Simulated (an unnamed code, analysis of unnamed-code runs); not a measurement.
# Migration in CsCaF3 (Pm-3m): V_F hop (4.5 Å), charge +1, part 2 of 2

Aim: the barrier of one jump in CsCaF3 (Pm-3m) at charge +1: V_F hop (4.5 Å). The model is a cell of 60 host atoms with 1 F taken out; F is the atom that moves.

unnamed code; plane-wave PAW DFT, PBEsol; nudged elastic band between two relaxed defect structures at fixed charge in a uniform background.

So far: The starting structure; Relaxation of the start point, charge +1; Relaxation of the end point, charge +1.

## (4) Nudged elastic band, charge +1

5 movable images are laid between the ends on a pair-potential path, which keeps atoms from colliding in the first guess. Each image feels the true force across the path and a spring force along it. The highest image is set to climb to the top of the path.

This step: plane-wave PAW DFT, PBEsol; nudged elastic band between two relaxed defect structures at fixed charge in a uniform background.

Input file qp1.neb/input.yaml:

```yaml
crystal:
  lattice:
    - [8.98746481, 4.4937324, 0.0]
    - [-8.98746481, 8.98746481, 0.0]
    - [0.0, 0.0, 8.98746481]
  atoms:
    - { symbol: Cs, position: [0.00038061, -0.0001613, -0.00025373] }
    - { symbol: Cs, position: [0.32230368, 0.33021076, -0.00025519] }
    - { symbol: Cs, position: [0.66483008, 0.15921783, -0.00025379] }
    - { symbol: Ca, position: [-0.00331333, 0.25068779, 0.25050282] }
    - { symbol: Ca, position: [0.33297158, 0.08460659, 0.25025596] }
    - { symbol: Ca, position: [0.66675002, 0.41689242, 0.23671912] }
    - { symbol: F, position: [0.16583698, 0.16879073, 0.24548594] }
    - { symbol: F, position: [0.50043649, 0.00146675, 0.24866736] }
    - { symbol: F, position: [0.82866776, 0.3357984, 0.26981918] }
    - { symbol: F, position: [0.16674074, 0.41689932, 0.24734321] }
    - { symbol: F, position: [0.50343185, 0.25435716, 0.26759689] }
    - { symbol: F, position: [0.83155763, 0.0842781, 0.24820974] }
    - { symbol: F, position: [-0.00885693, 0.25557553, -0.00026237] }
    - { symbol: F, position: [0.34165231, 0.0924701, -0.00026613] }
    - { symbol: F, position: [0.66683756, 0.41691039, -0.00025689] }
    - { symbol: Cs, position: [0.00083473, -0.00056626, 0.49974713] }
    - { symbol: Cs, position: [0.31917761, 0.32892329, 0.49975117] }
    - { symbol: Cs, position: [0.66494713, 0.15603344, 0.49974917] }
    - { symbol: Ca, position: [-0.00330966, 0.25068945, 0.74897157] }
    - { symbol: Ca, position: [0.33297905, 0.08460833, 0.7492188] }
    - { symbol: Ca, position: [0.66675058, 0.41689727, 0.76278108] }
    - { symbol: F, position: [0.16583155, 0.16878089, 0.75398844] }
    - { symbol: F, position: [0.50045027, 0.00147243, 0.75084609] }
    - { symbol: F, position: [0.82868307, 0.33581356, 0.72966882] }
    - { symbol: F, position: [0.16676328, 0.41688882, 0.75214387] }
    - { symbol: F, position: [0.50342875, 0.25436856, 0.73184496] }
    - { symbol: F, position: [0.83156559, 0.08427997, 0.75127221] }
    - { symbol: F, position: [0.0025001, 0.24915958, 0.49973485] }
    - { symbol: F, position: [0.32838792, 0.08147027, 0.49973713] }
    - { symbol: Cs, position: [0.01122776, 0.50359428, -0.00023934] }
    - { symbol: Cs, position: [0.33312764, 0.83394242, -0.00025199] }
    - { symbol: Cs, position: [0.66867343, 0.67458614, -0.00024317] }
    - { symbol: Ca, position: [0.00052187, 0.74918501, 0.25028495] }
    - { symbol: Ca, position: [0.33681726, 0.58309597, 0.25052972] }
    - { symbol: Ca, position: [0.66674602, 0.91689609, 0.24916528] }
    - { symbol: F, position: [0.16767722, 0.66501591, 0.24555993] }
    - { symbol: F, position: [0.50480874, 0.49796502, 0.26969475] }
    - { symbol: F, position: [0.8330526, 0.83232124, 0.24865277] }
    - { symbol: F, position: [0.16673518, 0.91690123, 0.24435365] }
    - { symbol: F, position: [0.50194484, 0.7495039, 0.24828775] }
    - { symbol: F, position: [0.83007147, 0.57941964, 0.26770238] }
    - { symbol: F, position: [-0.00816401, 0.74127677, -0.0002412] }
    - { symbol: F, position: [0.34231914, 0.57826917, -0.00022997] }
    - { symbol: F, position: [0.66671615, 0.91688022, -0.00024622] }
    - { symbol: Cs, position: [0.01430986, 0.5048658, 0.49975919] }
    - { symbol: Cs, position: [0.33267736, 0.83434374, 0.49975924] }
    - { symbol: Cs, position: [0.66854373, 0.67778443, 0.49976212] }
    - { symbol: Ca, position: [0.00052452, 0.74918466, 0.74923304] }
    - { symbol: Ca, position: [0.33681721, 0.5830992, 0.74900798] }
    - { symbol: Ca, position: [0.66675669, 0.91689876, 0.75034228] }
    - { symbol: F, position: [0.16766656, 0.66500779, 0.75398199] }
    - { symbol: F, position: [0.50480633, 0.49797472, 0.72985411] }
    - { symbol: F, position: [0.8330765, 0.83233672, 0.75086693] }
    - { symbol: F, position: [0.16677081, 0.91688289, 0.7551431] }
    - { symbol: F, position: [0.50195047, 0.74950831, 0.75122875] }
    - { symbol: F, position: [0.83004442, 0.57943812, 0.73181574] }
    - { symbol: F, position: [0.00510045, 0.75234589, 0.49975712] }
    - { symbol: F, position: [0.33107811, 0.58455987, 0.49976967] }
    - { symbol: F, position: [0.66677665, 0.9168913, 0.49975414] }
total_charge: 1
basis:
  ecutwfc: 420
  xc_grid: 2
hamiltonian:
  xc: pbesol
kpoints:
  mp_grid: { grid: [1, 1, 1], shift: [0.25, 0.25, 0.25] }
scf:
  occupations: { method: fixed }
  max_iter: 120
output:
  forces: true
neb:
  images: 5
  f_tol: 0.04
  climbing: true
  initial_path: idpp
  max_iterations: 45
  order_check: false
  final_atoms:
    - { symbol: Cs, position: [-0.00059087, -0.00738574, -0.00024678] }
    - { symbol: Cs, position: [0.34584068, 0.33712136, -0.00025223] }
[... 1 atom line left out ...]
    - { symbol: Ca, position: [0.00142374, 0.25033458, 0.23677924] }
[... 1 atom line left out ...]
    - { symbol: Ca, position: [0.67154176, 0.41650922, 0.25049502] }
[... 2 atom lines left out ...]
    - { symbol: F, position: [0.83941575, 0.33134394, 0.26966988] }
[... 8 atom lines left out ...]
    - { symbol: Cs, position: [0.65367382, 0.16221469, 0.49971717] }
    - { symbol: Ca, position: [0.00141697, 0.25032837, 0.76268749] }
[... 1 atom line left out ...]
    - { symbol: Ca, position: [0.67153126, 0.41650308, 0.74899508] }
[... 2 atom lines left out ...]
    - { symbol: F, position: [0.83938191, 0.33131339, 0.72980276] }
[... 1 atom line left out ...]
    - { symbol: F, position: [0.50144727, 0.25029905, 0.75208064] }
[... 1 atom line left out ...]
    - { symbol: F, position: [-0.33412828, 0.41796625, 0.49974893] }
[... 12 atom lines left out ...]
    - { symbol: F, position: [0.83677015, 0.58287276, 0.24826974] }
[... 3 atom lines left out ...]
    - { symbol: Cs, position: [0.00332453, 0.51117565, 0.4997607] }
[... 10 atom lines left out ...]
    - { symbol: F, position: [0.8367611, 0.58286812, 0.75127203] }
[... 2 atom lines left out ...]
    - { symbol: F, position: [0.66327068, 0.91470532, 0.49975514] }
```

On the command line:

```sh
> dft run input.yaml --threads 32 --pin off --max-ram 84787MiB --backend cuda --events-out ev --progress --plain --runs-dir out --max-vram 78GiB
```

Numbers of over 12 decimals in the logs are rounded to 6 here.

Output:

```text
Warning: neb: disabling space-group detection — the band's intermediate images generally break the endpoint symmetry, so the full k-mesh is solved, and no spatial operation symmetrises the density, ex [...]
[...]
Crystal: 59 atoms, lattice volume = 1088.937 Å³
Basis set: ecut = 420 eV, 21293 PW (Γ), exchange–correlation on 144×180×128 points (8 copies of the dense FFT grid, shifted against one another)
Bands: 295, of which v1, the nominal top of the filled ones, is band 236 counted from 1 (235 counted from 0)
[...]
SCF iter   1: F=—  HF=-116682.747089 eV  |F-HF|=—  |Δ(HF+E_count)|=         —  Δρ=6.42e-3  dr2=3.41e-1  ethr=1.77e-3  ⟨swp⟩=7.0  Hψ=872  notcnv=0  defer=57
[...]
SCF iter   2: F=—  HF=-116682.677659 eV  |F-HF|=—  |Δ(HF+E_count)|=   6.94e-2  Δρ=1.72e-3  dr2=3.78e-2  ethr=7.22e-5  ⟨swp⟩=3.0  Hψ=536  notcnv=0  defer=57
[...]
SCF iter   9: F=-116682.685306 eV  HF=-116682.685306 eV  |F-HF|=3.78e-8  |Δ(HF+E_count)|=   2.13e-7  Δρ=2.94e-6  dr2=5.60e-8  ethr=2.12e-11  ⟨swp⟩=4.0  Hψ=930  notcnv=0
SCF 1 converged in 9 iterations: F = -116682.685306 eV  dr2 = 5.60e-8
[...]
SCF 3 converged in 10 iterations: F = -116682.039292 eV  dr2 = 6.47e-9
[...]
SCF 8 converged in 9 iterations: F = -116682.284235 eV  dr2 = 1.39e-8
[...]
SCF 98 converged in 6 iterations: F = -116682.361185 eV  dr2 = 1.20e-8
[...]
SCF 103 converged in 6 iterations: F = -116682.363368 eV  dr2 = 1.01e-8
[...]
SCF 118 converged in 5 iterations: F = -116682.475243 eV  dr2 = 1.09e-8
[...]
```

Run time: 36 s. Hardware: 1 × NVIDIA GB200 with 32 threads of Arm Neoverse V2, shared host; peak memory 2.2 GiB; 2.3 min of CPU time.

In the SCF lines HF is the Harris–Foulkes energy and dr2 the Hartree energy of the density residual, in eV; the loop may stop once dr2 is under the threshold and the program's other checks hold. Hψ counts applications of the Hamiltonian.

Images along the path:

```
image  path (Å)  energy (eV)      F28: x, y, z (Å)
    0     0.000       0.0000  -2.217, 2.251, 4.491
    1     1.158       0.3180  -2.894, 2.260, 4.582
    2     2.317       1.1860  -3.786, 2.253, 4.994
    3     3.475       1.3250  -4.808, 2.251, 5.284
    4     4.439       0.9100  -5.536, 2.251, 4.853
    5     5.404       0.2100  -6.243, 2.242, 4.565
    6     6.368       0.0000  -6.759, 2.255, 4.491
```

Numbers from this step:

* free energy: -116681.3603 eV
* barrier forward: 1.325 eV
* barrier backward: 1.325 eV
* end less start: -7.26e-6 eV
* hop length: 4.543 Å

Track of the atom that was set to move:

```csv
image,x (Å),y (Å),z (Å),nearest neighbour,distance (Å)
0,-2.217,2.251,4.491,Ca,2.241
1,-2.894,2.26,4.582,Ca,2.258
2,-3.786,2.253,4.994,Ca,2.233
3,-4.808,2.251,5.284,Ca,2.261
4,-5.536,2.251,4.853,Ca,2.216
5,-6.243,2.242,4.565,Ca,2.253
6,-6.759,2.255,4.491,Ca,2.241
```

The band met its tolerance of 0.04 eV/Å after 24 iterations, with image 3 on top (the start counts as 0). F28, which moves farthest between the ends, has 2 Ca at 2.24 Å nearest at the start and 1 Ca at 2.26 Å at the top. In at least one step between neighbouring images a covalent bond changes partner or an atom goes far. The images sample such a step coarsely, so the top may lie higher.

## (5) Single point at the start point, PBEsol, denser k-mesh

Three single points on a mesh of more k-points (start, top, end) test the sampling. The start is shown; top and end are run alike.

This step: plane-wave PAW DFT, PBEsol; single point of a defect supercell on a structure of the PBEsol path.

Input file qp1.start.mesh/input.yaml:

```yaml
crystal:
  lattice:
    - [8.98746481, 4.4937324, 0.0]
    - [-8.98746481, 8.98746481, 0.0]
    - [0.0, 0.0, 8.98746481]
  atoms:
    - { symbol: Cs, position: [0.00038061, -0.0001613, -0.00025373] }
    - { symbol: Cs, position: [0.32230368, 0.33021076, -0.00025519] }
[... 1 atom line left out ...]
    - { symbol: Ca, position: [-0.00331333, 0.25068779, 0.25050282] }
[... 1 atom line left out ...]
    - { symbol: Ca, position: [0.66675002, 0.41689242, 0.23671912] }
[... 2 atom lines left out ...]
    - { symbol: F, position: [0.82866776, 0.3357984, 0.26981918] }
[... 8 atom lines left out ...]
    - { symbol: Cs, position: [0.66494713, 0.15603344, 0.49974917] }
    - { symbol: Ca, position: [-0.00330966, 0.25068945, 0.74897157] }
[... 1 atom line left out ...]
    - { symbol: Ca, position: [0.66675058, 0.41689727, 0.76278108] }
[... 2 atom lines left out ...]
    - { symbol: F, position: [0.82868307, 0.33581356, 0.72966882] }
[... 1 atom line left out ...]
    - { symbol: F, position: [0.50342875, 0.25436856, 0.73184496] }
[... 1 atom line left out ...]
    - { symbol: F, position: [0.0025001, 0.24915958, 0.49973485] }
[... 12 atom lines left out ...]
    - { symbol: F, position: [0.83007147, 0.57941964, 0.26770238] }
[... 3 atom lines left out ...]
    - { symbol: Cs, position: [0.01430986, 0.5048658, 0.49975919] }
[... 10 atom lines left out ...]
    - { symbol: F, position: [0.83004442, 0.57943812, 0.73181574] }
[... 2 atom lines left out ...]
    - { symbol: F, position: [0.66677665, 0.9168913, 0.49975414] }
total_charge: 1
basis:
  ecutwfc: 420
  xc_grid: 2
hamiltonian:
  xc: pbesol
kpoints:
  mp_grid: { grid: [2, 2, 2], shift: [0.5, 0.5, 0.5] }
scf:
  occupations: { method: fixed }
  max_iter: 120
output:
  forces: true
  eigenvalues: true
checkpoint:
  write: "../qp1.start.mesh.run"
  compress: false
  write_wavefunctions: false
  write_every: 100000
```

Output:

```text
[...]
Crystal: 59 atoms, lattice volume = 1088.937 Å³
Basis set: ecut = 420 eV, 21293 PW (Γ), exchange–correlation on 144×180×128 points (8 copies of the dense FFT grid, shifted against one another)
Bands: 295, of which v1, the nominal top of the filled ones, is band 236 counted from 1 (235 counted from 0)
[...]
SCF iter   1: F=—  HF=-116682.738749 eV  |F-HF|=—  |Δ(HF+E_count)|=         —  Δρ=6.43e-3  dr2=3.41e-1  ethr=1.77e-3  ⟨swp⟩=5.0  Hψ=3820  notcnv=0  defer=226
[...]
SCF iter   2: F=—  HF=-116682.669693 eV  |F-HF|=—  |Δ(HF+E_count)|=   6.91e-2  Δρ=1.73e-3  dr2=3.83e-2  ethr=7.23e-5  ⟨swp⟩=3.2  Hψ=2684  notcnv=0  defer=228
[...]
automatic band count: iteration 3 solves 273 bands in place of 295: the levels show a gap, and the empty bands left out lie too high to hold charge; the band table lists the bands solved (type scf.n_e [...]
[...]
SCF iter   7: F=—  HF=-116682.677234 eV  |F-HF|=—  |Δ(HF+E_count)|=   3.77e-4  Δρ=1.24e-5  dr2=1.67e-6  ethr=5.07e-9  ⟨swp⟩=2.0  Hψ=2044  notcnv=0  defer=140
SCF iter   8: F=—  HF=-116682.677238 eV  |F-HF|=—  |Δ(HF+E_count)|=   4.03e-6  Δρ=3.57e-6  dr2=1.33e-7  ethr=3.53e-10  ⟨swp⟩=2.0  Hψ=1878  notcnv=0  defer=140
[...]
SCF 1 converged in 9 iterations: F = -116682.677238 eV  dr2 = 6.49e-8
[...]
SCF converged after 9 iterations
[...]
```

It took 2 s on 1 × NVIDIA GB200 with 32 threads; peak memory 1.3 GiB.

Numbers from this step:

* free energy: -116682.6772 eV

## (6) Barrier from single points, PBEsol, denser k-mesh

Analysis of the runs above: barrier from PBEsol single points on the PBEsol path.

It gives:

| Item | Value |
| --- | --- |
| barrier forward | 1.326 eV |
| barrier backward | 1.326 eV |
| end less start | -3.63e-6 eV |

This gives 1.326 eV against the band's 1.325 eV (backward 1.326 against 1.325 eV). This mesh holds only the band's own point and its sign variants, so it tests the average over those and no finer sampling.

## (7) Single point at the start point, r2SCAN

Three single points with a meta-GGA, at its higher cutoff of 500 eV, show what it does to the barrier on the path found. The start is shown; top and end are run alike.

This step: plane-wave PAW DFT, r2SCAN; single point of a defect supercell on a structure of the PBEsol path.

qp1.start.r2scan/input.yaml, as its differences from qp1.start.mesh/input.yaml of step 5:

```diff
@@ -35,8 +35,8 @@
 basis:
-  ecutwfc: 420
+  ecutwfc: 500
   xc_grid: 2
 hamiltonian:
-  xc: pbesol
+  xc: r2scan
 kpoints:
-  mp_grid: { grid: [2, 2, 2], shift: [0.5, 0.5, 0.5] }
+  mp_grid: { grid: [1, 1, 1], shift: [0.25, 0.25, 0.25] }
 scf:
@@ -48,3 +48,3 @@
 checkpoint:
-  write: "../qp1.start.mesh.run"
+  write: "../qp1.start.r2scan.run"
   compress: false
```

Output:

```text
[...]
Crystal: 59 atoms, lattice volume = 1088.937 Å³
Basis set: ecut = 500 eV, 27587 PW (Γ), exchange–correlation on 150×192×144 points (8 copies of the dense FFT grid, shifted against one another)
Bands: 295, of which v1, the nominal top of the filled ones, is band 236 counted from 1 (235 counted from 0)
[...]
SCF iter   1: F=—  HF=-118555.816309 eV  |F-HF|=—  |Δ(HF+E_count)|=         —  Δρ=1.22e-2  dr2=1.56e0  dr2_τ=1.24e0  ethr=1.77e-3  ⟨swp⟩=5.0  Hψ=955  notcnv=0  defer=57
[...]
SCF iter   2: F=—  HF=-118556.855050 eV  |F-HF|=—  |Δ(HF+E_count)|=    1.04e0  Δρ=4.28e-3  dr2=1.05e-1  dr2_τ=2.97e-2  ethr=3.31e-4  ⟨swp⟩=2.0  Hψ=570  notcnv=0  defer=57
[...]
SCF iter   7: F=—  HF=-118556.848947 eV  |F-HF|=—  |Δ(HF+E_count)|=   1.99e-3  Δρ=1.37e-5  dr2=1.93e-6  dr2_τ=2.03e-7  ethr=1.31e-8  ⟨swp⟩=3.0  Hψ=499  notcnv=0  defer=35
SCF iter   8: F=-118556.848951 eV  HF=-118556.848950 eV  |F-HF|=1.43e-7  |Δ(HF+E_count)|=   3.33e-6  Δρ=3.06e-6  dr2=8.94e-8  dr2_τ=1.39e-8  ethr=2.12e-11  ⟨swp⟩=18.0  Hψ=2208  notcnv=0
SCF 1 converged in 8 iterations: F = -118556.848951 eV  dr2 = 8.94e-8
[...]
SCF converged after 8 iterations
[...]
--- Band table (eV) ---
[...]
```

Wall time 1.8 s (1 × NVIDIA GB200 with 32 threads); peak memory 1.5 GiB; 4.2 s of CPU time.

Read from the output:

| Property | Result |
| --- | --- |
| free energy | -118556.8490 eV |

## (8) Barrier from single points, r2SCAN

Analysis of the runs above: barrier from r2SCAN single points on the PBEsol path.

It gives:

```
barrier forward  : 1.542 eV
barrier backward : 1.542 eV
end less start   : -2.72e-4 eV
```

This gives 1.542 eV against the band's 1.325 eV.

## (9) Results

* barrier forward: 1.33 eV (in doubt, see below)
* barrier backward: 1.33 eV
* end less start: 0.00 eV
* hop length: 4.54 Å
* band iterations, as the log counts them: 24
* barrier from single points, PBEsol, denser k-mesh: 1.33 eV (in doubt, see below)
* barrier from single points, r2SCAN: 1.54 eV (in doubt, see below)

What this shows: The top of the band lies 1.33 eV above the start and 1.33 eV above the end, which are alike in energy and neighbours. In at least one step between neighbouring images a covalent bond changes partner or an atom goes far. The images sample such a step coarsely, so the top may lie higher. Across functionals on this path (PBEsol 1.325 and r2SCAN 1.542 eV) the forward values spread by 0.217 eV. The order of the top as a saddle was not checked for all atoms, so a bent path could be lower. No image-charge correction is applied; it largely cancels along a path if the charge stays localised alike. Limits: one k-point off the zone centre stands for the whole zone; periodic copies of the defect are only 9.0 Å apart; spin–orbit coupling, which can matter with heavy atoms, is left out.

[Logs are printed without paths, hosts, clocks, repeated set-up lines and the standing remarks that a program may print on its own settings, such as how far it seeks lower states.]

[Hosts, paths, dates, database ids (printed as entryN), source tags and the programs' standing remarks are cut or masked in the printed files.]
